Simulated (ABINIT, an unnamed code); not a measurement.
Two runs on Cl (Cmce).

The structure is orthorhombic, space group Cmce (No. 64). The conventional cell has a = 6.290 Å, b = 4.500 Å, c = 8.210 Å, α = 90.00°, β = 90.00°, γ = 90.00°. Cl has 1 Cl at 2.02 Å nearest.

```xyz
4
Lattice="3.1450 -2.2500 0.0000 3.1450 2.2500 0.0000 0.0000 0.0000 8.2100" Properties=species:S:1:pos:R:3 pbc="T T T"
Cl    3.1450   -1.6650    0.8210
Cl    3.1450   -0.5850    4.9260
Cl    3.1450    1.6650    7.3890
Cl    3.1450    0.5850    3.2840
```

The cell and positions come from the Crystallography Open Database and are kept as given unless a step says otherwise.

The first (ABINIT, G0W0 on PBE, norm-conserving files, 4×4×1 mesh, 91 bands, screening to 114.3 eV, Godby-Needs plasmon pole) moved the gap on the mesh from 2.47 eV to 5.71 eV.

What gap does the second give (unnamed code, G0W0 on PBE, PAW, 4×4×1 mesh, 91 bands, screening to 114.29 eV, contour deformation)?

5.29 eV, that is −0.42 eV from the first. The starting gaps already differ by +0.02 eV, and the corrections by −0.44 eV.

In the G0W0 run levels were corrected at 2 k points alone, so a gap called «on the mesh» is the least over those, and an edge elsewhere would be missed.

Mesh or cutoff lie under what a gap needs, so these runs test behaviour and cost; their gaps are not to be quoted.

Wall times in the study that this comes from, which may hold more runs than are used here (PBE, Cl, 4 atoms), on shared hosts:

| program | run | k-mesh | cutoff | bands | empty bands | screening cutoff | frequencies | hardware | wall time |
| --- | --- | --- | --- | --- | --- | --- | --- | --- | --- |
| unnamed code | G0W0 | 4×4×1 | 420 eV | – | 77 | 114.3 eV | contour deformation | 4 threads of Intel Xeon Platinum 8488C (Sapphire Rapids) | 2.6 s |

Each time is that of one step. Some steps read the files of earlier runs, which need not all be listed here.

[Paths, hosts, dates, memory and timing lines, banners, echoed tables and standing remarks are left out of the program output.]

[Logs are printed without paths, hosts, clocks, repeated set-up lines and the standing remarks that a program may print on its own settings, such as how far it seeks lower states.]

[Runs of the session that timed out or met a known fault of the program may be left out.]

[Hosts, paths, dates, database ids (printed as entryN), source tags and the programs' standing remarks are cut or masked in the printed files.]

[G0W0 gaps are taken among the corrected bands and points alone; a level outside them can change the order at an edge.]

[Where the unnamed code stands beside ABINIT at settings called matched, ABINIT's density can come from a denser mesh and the files from another edition; pairs whose starting gaps differed by over 0.03 eV were left out, so agreement reads better than it is.]
